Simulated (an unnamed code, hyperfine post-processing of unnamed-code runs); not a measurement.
# Fermi-contact shifts in LiFeSiO4

How far does Fe shift the 7Li, 29Si and 17O resonances of LiFeSiO4 at 298 K?

Calculated with the unnamed code; DFT, PBEsol+U, plane-wave PAW, default files (PAW set soft_2), collinear spin, scalar-relativistic.

In doubt: where a d or f shell is part filled, a hybrid can land on a higher state (unnamed code), so the values of those runs are not to be relied on.

## (1) Set-up

Symmetry: R-3, No. 148, trigonal system. The conventional cell has a = 5.197 Å, b = 5.197 Å, c = 22.990 Å, α = 90.00°, β = 90.00°, γ = 120.00°. Nearest to Fe lie 4 O at 1.80 to 1.91 Å. Nearest to Si lie 4 O at 1.62 to 1.65 Å. Nearest to O lie 1 Si at 1.65 Å and 1 Fe at 1.91 Å and 1 Li at 1.96 Å. O has 1 Si at 1.62 Å and 1 Fe at 1.80 Å nearest. Nearest to Li lie 3 O at 1.96 Å. Farther neighbours and most contacts between anions are not listed.

The cell is a computed entry of the Materials Project; it need not be the form that is stable at ambient conditions. The atoms were relaxed beforehand at this level of theory at fixed cell, with all moments parallel.

## (2) All moments parallel

With all Fe moments parallel, the spin density at each nucleus is that of the fully magnetised paramagnet. A Hubbard U holds the open shell closer to the ion than the plain functional does, which changes how much spin reaches the ligands.

Input file input.yaml:

```yaml
crystal:
  lattice:
    - [2.5984710225, 1.5002279443, 7.6631729138]
    - [-2.5984710225, 1.5002279443, 7.6631729138]
    - [0.0, -3.0004558886, 7.6631729138]
  atoms:
    - { symbol: Fe, position: [0.2641253938, 0.2641253938, 0.2641253938], spin: 5.0 }
    - { symbol: Fe, position: [0.7358746062, 0.7358746062, 0.7358746062], spin: 5.0 }
    - { symbol: Si, position: [0.58720529, 0.58720529, 0.58720529] }
    - { symbol: Si, position: [0.41279471, 0.41279471, 0.41279471] }
    - { symbol: O, position: [0.4569575909, 0.7250267302, 0.1252139266] }
    - { symbol: O, position: [0.6574572274, 0.6574572274, 0.6574572274] }
    - { symbol: O, position: [0.3425427726, 0.3425427726, 0.3425427726] }
    - { symbol: O, position: [0.5430424091, 0.2749732698, 0.8747860734] }
    - { symbol: O, position: [0.8747860734, 0.5430424091, 0.2749732698] }
    - { symbol: O, position: [0.7250267302, 0.1252139266, 0.4569575909] }
    - { symbol: O, position: [0.2749732698, 0.8747860734, 0.5430424091] }
    - { symbol: O, position: [0.1252139266, 0.4569575909, 0.7250267302] }
    - { symbol: Li, position: [0.8770827306, 0.8770827306, 0.8770827306] }
    - { symbol: Li, position: [0.1229172694, 0.1229172694, 0.1229172694] }
magnetization:
  spin_polarized: true
kpoints:
  mp_grid: { grid: [6, 6, 6] }
scf:
  lower_state_search: "off"
  occupations: { method: fermi_dirac, width: 0.02 }
hamiltonian:
  xc: pbesol
  hubbard: [{ species: Fe, l: d, u_eff: 4 }]
output:
  efg:
    contact_densities: true
    quadrupole_moments_barn: { O: -0.02558, Li: -0.0401 }
  forces: false
  write_density: true
  write_potential: true
  elf: true
  volumetric_format: npy
```

Launch:

```console
$ dft run input.yaml --threads 4 --pin off --max-ram 8192MiB --backend cpu --events-out ev --progress --plain --runs-dir out
```

Numbers of over 12 decimals in the logs are rounded to 6 here.

What it wrote:

```text
[a pick of lines, long numbers rounded; other set-up, energy and force rows are left out]
Functional definition: PBEsol
Crystal: 14 atoms, lattice volume = 179.240 Å³
Basis set: ecut = 420 eV, 3505 PW (Γ), FFT grids on a1−a2, a2, −a2+a3
Symmetry: 6 space group operations
Magnetic group: BNS 148.17 (UNI 1247), of the structure as read, at distance tolerance 5.6e-5 Å
k-points: 40 of 216
Functional: x = pbesol(κ = 0.804, μ = 0.123457), c = pbesol(β = 0.046)
SCF iter   1: F=—  HF=-15043.668737 eV  |F-HF|=—  |Δ(HF+E_count)|=         —  Δρ=1.31e-1 (↑4.52e-2 ↓1.31e-1)  dr2=4.52e1  dr2_m=6.04e0  M=9.970 μB ∫|m|=9.970 μB  β_m=0.30  ethr=3.10e-3  ⟨swp⟩=6.5  Hψ=21561  notcnv=0  defer=135
preconditioner: auto → Resta (q_TF=auto, 2.450 Å⁻¹)  ε∞=3.8  [insulator: Δε(μ)=0.089 eV  Ē_g=14.283 eV  σ=0.020 eV  W_gap=0.80  n_scr=40 (ndim 8)  ℏωp=23.9 eV  f_vac=0.055  D(μ)=1.41/eV (n_scr^D=2)  ε∞_Penn≈3.8]
SCF iter   2: F=—  HF=-15039.556250 eV  |F-HF|=—  |Δ(HF+E_count)|=    4.11e0  Δρ=3.83e-2 (↑3.32e-2 ↓3.83e-2)  dr2=8.13e0  dr2_m=1.41e-1  M=10.000 μB ∫|m|=10.002 μB  β_m=1.00  ethr=3.10e-3  ⟨swp⟩=3.8  Hψ=11489  notcnv=0  defer=772
SCF iter   3: F=—  HF=-15038.540225 eV  |F-HF|=—  |Δ(HF+E_count)|=    1.02e0  Δρ=1.97e-2 (↑1.97e-2 ↓1.59e-2)  dr2=2.02e0  dr2_m=4.36e-2  M=10.000 μB ∫|m|=10.008 μB  β_m=0.30  ethr=3.10e-3  ⟨swp⟩=2.0  Hψ=8752  notcnv=0  defer=776
SCF iter   4: F=—  HF=-15038.618864 eV  |F-HF|=—  |Δ(HF+E_count)|=   7.86e-2  Δρ=1.77e-2 (↑9.07e-3 ↓1.77e-2)  dr2=6.81e-1  dr2_m=9.74e-2  M=10.000 μB ∫|m|=10.008 μB  β_m=0.30  ethr=2.14e-3  ⟨swp⟩=2.3  Hψ=9103  notcnv=0  defer=784
SCF iter   5: F=—  HF=-15038.819656 eV  |F-HF|=—  |Δ(HF+E_count)|=   2.01e-1  Δρ=1.21e-2 (↑1.03e-2 ↓1.21e-2)  dr2=8.46e-1  dr2_m=3.51e-3  M=10.000 μB ∫|m|=10.014 μB  β_m=1.00  ethr=7.25e-4  ⟨swp⟩=3.0  Hψ=9615  notcnv=0  defer=784
SCF iter   6: F=—  HF=-15038.702824 eV  |F-HF|=—  |Δ(HF+E_count)|=   1.17e-1  Δρ=4.93e-3 (↑4.93e-3 ↓1.58e-3)  dr2=6.73e-2  dr2_m=8.28e-3  M=10.000 μB ∫|m|=10.012 μB  β_m=0.30  ethr=7.25e-4  ⟨swp⟩=2.2  Hψ=7383  notcnv=0  defer=779
SCF iter   7: F=—  HF=-15038.735633 eV  |F-HF|=—  |Δ(HF+E_count)|=   3.28e-2  Δρ=7.31e-3 (↑1.81e-3 ↓7.31e-3)  dr2=8.51e-2  dr2_m=2.57e-2  M=10.000 μB ∫|m|=10.012 μB  β_m=0.30  ethr=7.16e-5  ⟨swp⟩=3.0  Hψ=9021  notcnv=0  defer=779
SCF iter   8: F=—  HF=-15038.744030 eV  |F-HF|=—  |Δ(HF+E_count)|=   8.40e-3  Δρ=4.20e-3 (↑1.02e-3 ↓4.20e-3)  dr2=2.81e-2  dr2_m=9.87e-3  M=10.000 μB ∫|m|=10.013 μB  β_m=1.00  ethr=7.16e-5  ⟨swp⟩=2.0  Hψ=7728  notcnv=0  defer=778
SCF iter   9: F=—  HF=-15038.752051 eV  |F-HF|=—  |Δ(HF+E_count)|=   8.02e-3  Δρ=1.37e-3 (↑1.37e-3 ↓6.85e-4)  dr2=8.48e-3  dr2_m=4.40e-4  M=10.000 μB ∫|m|=10.016 μB  β_m=1.00  ethr=2.99e-5  ⟨swp⟩=2.9  Hψ=7227  notcnv=0  defer=778
SCF iter  10: F=—  HF=-15038.751069 eV  |F-HF|=—  |Δ(HF+E_count)|=   9.82e-4  Δρ=9.85e-4 (↑3.64e-4 ↓9.85e-4)  dr2=8.37e-4  dr2_m=6.86e-4  M=10.000 μB ∫|m|=10.017 μB  β_m=1.00  ethr=9.02e-6  ⟨swp⟩=2.0  Hψ=7232  notcnv=0  defer=776
SCF iter  11: F=—  HF=-15038.751082 eV  |F-HF|=—  |Δ(HF+E_count)|=   1.29e-5  Δρ=1.25e-4 (↑1.25e-4 ↓1.09e-4)  dr2=4.39e-5  dr2_m=1.04e-5  M=10.000 μB ∫|m|=10.017 μB  β_m=0.30  ethr=8.90e-7  ⟨swp⟩=2.0  Hψ=8107  notcnv=0  defer=776
SCF iter  12: F=—  HF=-15038.751650 eV  |F-HF|=—  |Δ(HF+E_count)|=   5.69e-4  Δρ=8.18e-5 (↑8.18e-5 ↓7.81e-5)  dr2=5.72e-6  dr2_m=9.19e-6  M=10.000 μB ∫|m|=10.017 μB  β_m=0.30  ethr=4.67e-8  ⟨swp⟩=2.0  Hψ=8782  notcnv=0  defer=776
SCF iter  13: F=—  HF=-15038.751868 eV  |F-HF|=—  |Δ(HF+E_count)|=   2.17e-4  Δρ=8.38e-5 (↑6.71e-5 ↓8.38e-5)  dr2=3.14e-6  dr2_m=8.49e-6  M=10.000 μB ∫|m|=10.017 μB  β_m=0.65  ethr=6.09e-9  ⟨swp⟩=2.0  Hψ=8310  notcnv=0  defer=776
SCF iter  14: F=—  HF=-15038.752141 eV  |F-HF|=—  |Δ(HF+E_count)|=   2.73e-4  Δρ=4.04e-5 (↑4.04e-5 ↓3.91e-5)  dr2=3.21e-6  dr2_m=1.17e-6  M=10.000 μB ∫|m|=10.017 μB  β_m=0.74  ethr=3.34e-9  ⟨swp⟩=3.1  Hψ=9422  notcnv=0  defer=776
SCF iter  15: F=—  HF=-15038.752145 eV  |F-HF|=—  |Δ(HF+E_count)|=   4.10e-6  Δρ=5.03e-5 (↑1.46e-5 ↓5.03e-5)  dr2=6.05e-6  dr2_m=7.36e-7  M=10.000 μB ∫|m|=10.017 μB  β_m=0.71  ethr=3.34e-9  ⟨swp⟩=2.0  Hψ=8233  notcnv=0  defer=776
SCF iter  16: F=—  HF=-15038.752145 eV  |F-HF|=—  |Δ(HF+E_count)|=   1.22e-7  Δρ=1.67e-5 (↑1.03e-5 ↓1.67e-5)  dr2=1.06e-6  dr2_m=3.19e-8  M=10.000 μB ∫|m|=10.017 μB  β_m=0.55  ethr=3.34e-9  ⟨swp⟩=2.0  Hψ=7978  notcnv=0  defer=776
SCF iter  17: F=-15038.752145 eV  HF=-15038.752145 eV  |F-HF|=6.84e-8  |Δ(HF+E_count)|=   1.37e-7  Δρ=3.13e-6 (↑1.92e-6 ↓3.13e-6)  dr2=2.69e-8  dr2_m=4.44e-9  M=10.000 μB ∫|m|=10.017 μB  ethr=1.06e-10  ⟨swp⟩=11.4  Hψ=23071  notcnv=0
SCF 1 converged in 17 iterations: F = -15038.752145 eV  dr2 = 2.69e-8
SCF converged after 17 iterations
Magnetization: 10.0000 μB (52.0000 up, 42.0000 down)
Absolute magnetization: 10.0172 μB (∫|ρ↑−ρ↓|, with the PAW one-centre terms)
Per-site moments (μB) at R_I (Å): [(3.650711, 0.743646), (3.650711, 0.743646), (0.011483, 0.666212), (0.011483, 0.666212), (0.127719, 0.679866), (0.168858, 0.666212), (0.168858, 0.666212), (0.127719, 0.679866), (0.127719, 0.679866), (0.127719, 0.679866), (0.127719, 0.679866), (0.127719, 0.679866), (0.00322151, 0.809412), (0.00322151, 0.809412)]
Free energy (F): -15038.752145 eV
Fermi energy:    4.886591 eV
--- PAW observables at the nuclei: V_zz in 10²¹ V/m², potentials from the cell's mean, atoms counted from 1 ---
  atom   1  Fe V_zz =    -5.252345   η = 0.0000   by run symmetry: allowed
            electrostatic potential = -3197.060617 V   contact ρ = 100347.430726 e/Å³   contact ρ_s (e/Å³): all electrons -4.038426, valence +6.283211
  atom   2  Fe V_zz =    -5.252345   η = 0.0000   by run symmetry: allowed
            electrostatic potential = -3197.060617 V   contact ρ = 100347.430726 e/Å³   contact ρ_s (e/Å³): all electrons -4.038426, valence +6.283211
  atom   3  Si V_zz =    +0.117232   η = 0.0000   by run symmetry: allowed
            electrostatic potential = -1355.839379 V   contact ρ = 12753.501280 e/Å³   contact ρ_s (e/Å³): all electrons +0.546562, valence +0.554160
  atom   4  Si V_zz =    +0.117232   η = 0.0000   by run symmetry: allowed
            electrostatic potential = -1355.839379 V   contact ρ = 12753.501280 e/Å³   contact ρ_s (e/Å³): all electrons +0.546562, valence +0.554160
  atom   5  O  V_zz =    +4.957627   η = 0.9206   by run symmetry: allowed   C_q = -3.0664 MHz
            electrostatic potential = -619.138656 V   contact ρ = 2142.155801 e/Å³   contact ρ_s (e/Å³): all electrons +0.530911, valence +0.777858
  atom   6  O  V_zz =    +7.007829   η = 0.0000   by run symmetry: allowed   C_q = -4.3345 MHz
            electrostatic potential = -619.586331 V   contact ρ = 2141.667763 e/Å³   contact ρ_s (e/Å³): all electrons +0.747606, valence +1.072147
  atom   7  O  V_zz =    +7.007829   η = 0.0000   by run symmetry: allowed   C_q = -4.3345 MHz
            electrostatic potential = -619.586331 V   contact ρ = 2141.667763 e/Å³   contact ρ_s (e/Å³): all electrons +0.747606, valence +1.072147
  atom   8  O  V_zz =    +4.957627   η = 0.9206   by run symmetry: allowed   C_q = -3.0664 MHz
            electrostatic potential = -619.138656 V   contact ρ = 2142.155801 e/Å³   contact ρ_s (e/Å³): all electrons +0.530911, valence +0.777858
  atom   9  O  V_zz =    +4.957627   η = 0.9206   by run symmetry: allowed   C_q = -3.0664 MHz
            electrostatic potential = -619.138656 V   contact ρ = 2142.155801 e/Å³   contact ρ_s (e/Å³): all electrons +0.530911, valence +0.777858
  atom  10  O  V_zz =    +4.957627   η = 0.9206   by run symmetry: allowed   C_q = -3.0664 MHz
            electrostatic potential = -619.138656 V   contact ρ = 2142.155801 e/Å³   contact ρ_s (e/Å³): all electrons +0.530911, valence +0.777858
  atom  11  O  V_zz =    +4.957627   η = 0.9206   by run symmetry: allowed   C_q = -3.0664 MHz
            electrostatic potential = -619.138656 V   contact ρ = 2142.155801 e/Å³   contact ρ_s (e/Å³): all electrons +0.530911, valence +0.777858
  atom  12  O  V_zz =    +4.957627   η = 0.9206   by run symmetry: allowed   C_q = -3.0664 MHz
            electrostatic potential = -619.138656 V   contact ρ = 2142.155801 e/Å³   contact ρ_s (e/Å³): all electrons +0.530911, valence +0.777858
  atom  13  Li V_zz =    +0.249212   η = 0.0000   by run symmetry: allowed   C_q = -0.2416 MHz
            electrostatic potential = -167.175679 V   contact ρ = 92.958164 e/Å³   contact ρ_s (e/Å³): all electrons +0.022707, valence +0.022632
  atom  14  Li V_zz =    +0.249212   η = 0.0000   by run symmetry: allowed   C_q = -0.2416 MHz
            electrostatic potential = -167.175679 V   contact ρ = 92.958164 e/Å³   contact ρ_s (e/Å³): all electrons +0.022707, valence +0.022632
--- Band table (eV; the first three rows and the last of 80) ---
  k-point 0 ↑: bands = ["-86.5121", "-86.5121", "-52.6636", "-52.6636", "-52.6636", "-52.6636", "-52.5258", "-52.5257", "-38.8837", "-38.8824", "-15.0067", "-14.7763", "-13.5470", "-13.5470", "-13.5240", "-13.5240", "-13.4274", "-13.2426", "-3.7601", "-3.5081", "-2.9042", "-2.9042", "-2.7549", "-2.7549", "-2.5160", "-2.4546", "-2.4546", "-2.4542", "-2.4542", "-1.9841", "-1.0021", "-0.4962", "-0.4962", "-0.1052", "-0. [...]
  k-point 1 ↑: bands = ["-86.5121", "-86.5121", "-52.6636", "-52.6636", "-52.6636", "-52.6636", "-52.5258", "-52.5257", "-38.8836", "-38.8825", "-14.9680", "-14.7547", "-13.5903", "-13.5661", "-13.5560", "-13.5289", "-13.4103", "-13.2392", "-3.7903", "-3.6196", "-2.9866", "-2.9225", "-2.8764", "-2.7574", "-2.5513", "-2.5075", "-2.4481", "-2.4404", "-2.1401", "-1.7614", "-1.0248", "-0.4789", "-0.3250", "-0.1271", "0.0 [...]
  k-point 2 ↑: bands = ["-86.5121", "-86.5120", "-52.6636", "-52.6636", "-52.6636", "-52.6636", "-52.5258", "-52.5258", "-38.8834", "-38.8827", "-14.8785", "-14.7128", "-13.6894", "-13.6346", "-13.5772", "-13.5400", "-13.3700", "-13.2480", "-3.8656", "-3.7982", "-3.1319", "-2.9840", "-2.8529", "-2.7744", "-2.5663", "-2.5080", "-2.4472", "-2.4153", "-1.8150", "-1.4392", "-1.0524", "-0.3375", "-0.1977", "0.0485", "0.19 [...]
  k-point 39 ↓: bands = ["-81.6909", "-81.6909", "-47.9358", "-47.9358", "-47.9358", "-47.9358", "-47.8554", "-47.8553", "-38.8784", "-38.8769", "-14.6662", "-14.5824", "-13.2066", "-13.2066", "-13.1799", "-13.1799", "-12.9788", "-12.8579", "-2.7455", "-2.5399", "-1.4247", "-0.8771", "-0.8771", "-0.7851", "-0.7851", "-0.5773", "0.7290", "0.7411", "0.7411", "1.1511", "1.1511", "1.4386", "1.5839", "1.5839", "1.9865", " [...]
Occupation matrices written to <dir>
```

It took 23 s on 4 threads of Arm Neoverse V2, shared host; peak memory 1.2 GiB.

The cell holds 10.00 μB on 2 Fe, so S = 2.50. The contact field is B = (2μ₀/3) μB ρ_s, 7.769 T for 1 e/Å³, and A_iso = γB/(2πS) sums over all ions. The valence part leaves out the polarisation of the shells that the files keep in the core (H has none; for Li and Na most or all inner electrons count as valence):

```csv
site,atom,atoms in cell,links to Fe,field (T),valence part (T),A_iso (MHz)
Li,13,2,3 Fe through links of 114° (3),0.176,0.176,1.17
Si,3,2,4 Fe through links of 115° (3) and 180° (1),4.25,4.31,-14.4
O(1),5,6,bonded to 1 Fe at 1.91 Å,4.12,6.04,-9.53
O(2),6,2,bonded to 1 Fe at 1.80 Å,5.81,8.33,-13.4
```

## (3) Spin flips

Above the ordering point the moments are not free: their couplings set the Weiss constant, which scales every shift. Reversing one ion measures these couplings, and shows at once how much of each shift that ion sends.

Changes to input.yaml since step 2:

```diff
@@ -6,4 +6,4 @@
   atoms:
-    - { symbol: Fe, position: [0.2641253938, 0.2641253938, 0.2641253938], spin: 5.0 }
-    - { symbol: Fe, position: [0.7358746062, 0.7358746062, 0.7358746062], spin: 5.0 }
+    - { symbol: Fe, position: [0.2641253938, 0.2641253938, 0.2641253938], spin: -3.7 }
+    - { symbol: Fe, position: [0.7358746062, 0.7358746062, 0.7358746062], spin: 3.7 }
     - { symbol: Si, position: [0.58720529, 0.58720529, 0.58720529] }
@@ -35,5 +35 @@
   forces: false
-  write_density: true
-  write_potential: true
-  elf: true
-  volumetric_format: npy
```

What it wrote:

```text
[a pick of lines, long numbers rounded; other set-up, energy and force rows are left out]
[...]
atom   1  Fe V_zz =    -5.282860   η = 0.0000   by run symmetry: allowed
[...]
atom   2  Fe V_zz =    -5.282787   η = 0.0000   by run symmetry: allowed
[...]
atom   3  Si V_zz =    +0.090664   η = 0.0000   by run symmetry: allowed
[...]
atom   4  Si V_zz =    +0.090658   η = 0.0000   by run symmetry: allowed
[...]
atom   5  O  V_zz =    +4.902594   η = 0.9247   by run symmetry: allowed   C_q = -3.0324 MHz
[...]
atom   6  O  V_zz =    +7.024142   η = 0.0000   by run symmetry: allowed   C_q = -4.3446 MHz
[...]
atom   7  O  V_zz =    +7.024079   η = 0.0000   by run symmetry: allowed   C_q = -4.3445 MHz
[...]
atom   8  O  V_zz =    +4.902597   η = 0.9247   by run symmetry: allowed   C_q = -3.0324 MHz
[...]
atom   9  O  V_zz =    +4.902597   η = 0.9247   by run symmetry: allowed   C_q = -3.0324 MHz
[...]
atom  10  O  V_zz =    +4.902594   η = 0.9247   by run symmetry: allowed   C_q = -3.0324 MHz
[...]
atom  11  O  V_zz =    +4.902597   η = 0.9247   by run symmetry: allowed   C_q = -3.0324 MHz
[...]
atom  12  O  V_zz =    +4.902594   η = 0.9247   by run symmetry: allowed   C_q = -3.0324 MHz
[...]
atom  13  Li V_zz =    +0.249143   η = 0.0000   by run symmetry: allowed   C_q = -0.2416 MHz
[...]
atom  14  Li V_zz =    +0.249142   η = 0.0000   by run symmetry: allowed   C_q = -0.2416 MHz
[...]
Occupation matrices written to <dir>
```

It took 25 s on 4 threads; peak memory 1.1 GiB; 96 s of CPU time.

The parallel state has -15038.7521 eV at zero smearing. Each flip reverses one ion with all its periodic images. It gives an energy and, by half the change of the contact field, the share of that set of ions in each shift at 298 K (ppm; atoms of one site can get unlike shares):

```csv
atom reversed,energy (eV),change (meV),Li,Si,O(1),O(2)
Fe1,-15038.7652,-13.1,10 / 918,9780 / 12600,1010 / 20700,16 / 30500
```

In mean-field theory Θ = ΔE (S + 1) / (6 S k_B): Θ = -35 K. Couplings between an ion and its own images are missing, and in this cell images lie no farther than 1.2 times the shortest distance between magnetic ions, so couplings that may matter are lost and this Θ is not relied on. Θ = 0 is used for the shifts.

## (4) Cost against result

Spin transfer to the ligands hangs on how far the functional delocalises the open shell, so other levels show how much the fields depend on it.

Contact fields (T) with all moments parallel; times on 4 threads of Arm Neoverse V2, shared host. HSE06 ran on a 4×4×4 mesh, against 6×6×6 for the first row. Each level takes the cutoff that its files ask for.

```csv
level,moment (μB),time,Li,Si,O(1),O(2)
PBEsol +U Fe 4 eV,10.00,23 s,0.176,4.25,4.12,5.81
LDA +U Fe 5.3 eV,10.00,21 s,0.156,3.92,3.66,5.11
r2SCAN,10.00,43 s,0.165,4.12,6.06,8.43
HSE06 (in doubt),10.00,98 s,0.127,3.54,5.23,7.54
```

## (5) Shifts at temperature

The shift is δ = B · g μB (S + 1) / (3 k_B (T − Θ)) with g = 2; at 298 K and Θ = 0 K one tesla gives 5260 ppm. The anisotropy is a sum over point dipoles on the Fe ions, scaled alike; on atoms bound to Fe, spin in their own p shell adds an anisotropy that this leaves out.

```csv
site,nucleus,δ_iso (ppm),with the calculated Θ,reduced anisotropy (ppm),asymmetry
Li,7Li,928,830,444,0.00
Si,29Si,22300,20000,-1240,0.00
O(1),17O,21700,19400,6810,0.11
O(2),17O,30500,27300,7040,0.00
```

The reduced anisotropy is δ_zz − δ_iso, with zz the principal value farthest from δ_iso. The Weiss constant adds its own doubt: exchange couplings from semilocal functionals with a U can miss even their sign, and a Θ lower by 100 K would lower every shift by 25 %.

7Li MAS at 11.7 T (193.6 MHz), 40 kHz, 298 K; contact and dipolar shift alone, no orbital or quadrupolar part; lines under 1.5 % of the strongest are left out. NMR lines, with heights relative to the strongest:

```csv
position (ppm),label,intensity
514.7,Li -2,4.6
721.3,Li -1,50
927.9,Li centre,100
1134.5,Li +1,25
1341.1,Li +2,14
1547.7,Li +3,1.9
```

29Si MAS at 11.7 T (99.0 MHz), 40 kHz, 298 K; contact and dipolar shift alone, no orbital or quadrupolar part; lines under 1.5 % of the strongest are left out. Lines of the NMR spectrum (strongest = 100):

```csv
position (ppm),label,intensity
20718.8,Si -4,2.7
21122.6,Si -3,9.2
21526.5,Si -2,37
21930.3,Si -1,34
22334.2,Si centre,78
22738.0,Si +1,100
23141.9,Si +2,20
23545.8,Si +3,2.5
```

## (6) What came out

```yaml
spin_of_fe: 2.50
weiss_constant_mean_field_rough_not_used: -35 K
7li_contact_shift_at_298_k_theta_0_k: 928 ppm
29si_contact_shift_at_298_k_theta_0_k: 22300 ppm
17o_contact_shift_at_298_k_theta_0_k: 21700, 30500 ppm
```

At 298 K the Fe moments shift 7Li on Li by 928 ppm, 29Si on Si by 22300 ppm, 17O on O(1) by 21700 ppm and 17O on O(2) by 30500 ppm, scaled with a pure Curie law. No measured Weiss constant is at hand, and the one from single flips is too rough to scale with, so the shifts are given for a pure Curie law; each 30 K of Θ would move them by about 10 %. The calculated Θ of -35 K would multiply them by 0.89. Over the levels shown that keep the moment and carry no mark, the field at Li runs from 0.156 T (LDA +U Fe 5.3 eV) to 0.176 T (PBEsol +U Fe 4 eV). 2 further runs of this session (trial settings, or flips that did not finish) are not shown. All this holds only well above the ordering temperature and the strongest exchange, neither of which is computed. The orbital (chemical) shift and the pseudocontact shift from g anisotropy are not included. For anions bound to the magnetic ion the point-dipole anisotropy lacks the spin in their own p orbitals, and their lines are broad and relax fast. On O(1) and O(2) total and valence fields differ by over a quarter of the total (by up to 0.47 times the total); that core part hangs on the functional and on the program's treatment of the cores, and where it exceeds the total neither size nor sign of the shift is settled. The dipole sum is for a spherical crystallite; bulk susceptibility, which broadens real lines, and quadrupolar couplings are left out.

[Logs are printed without paths, hosts, clocks, repeated set-up lines and the standing remarks that a program may print on its own settings, such as how far it seeks lower states.]

[Hosts, paths, dates, database ids (printed as entryN), source tags and the programs' standing remarks are cut or masked in the printed files.]
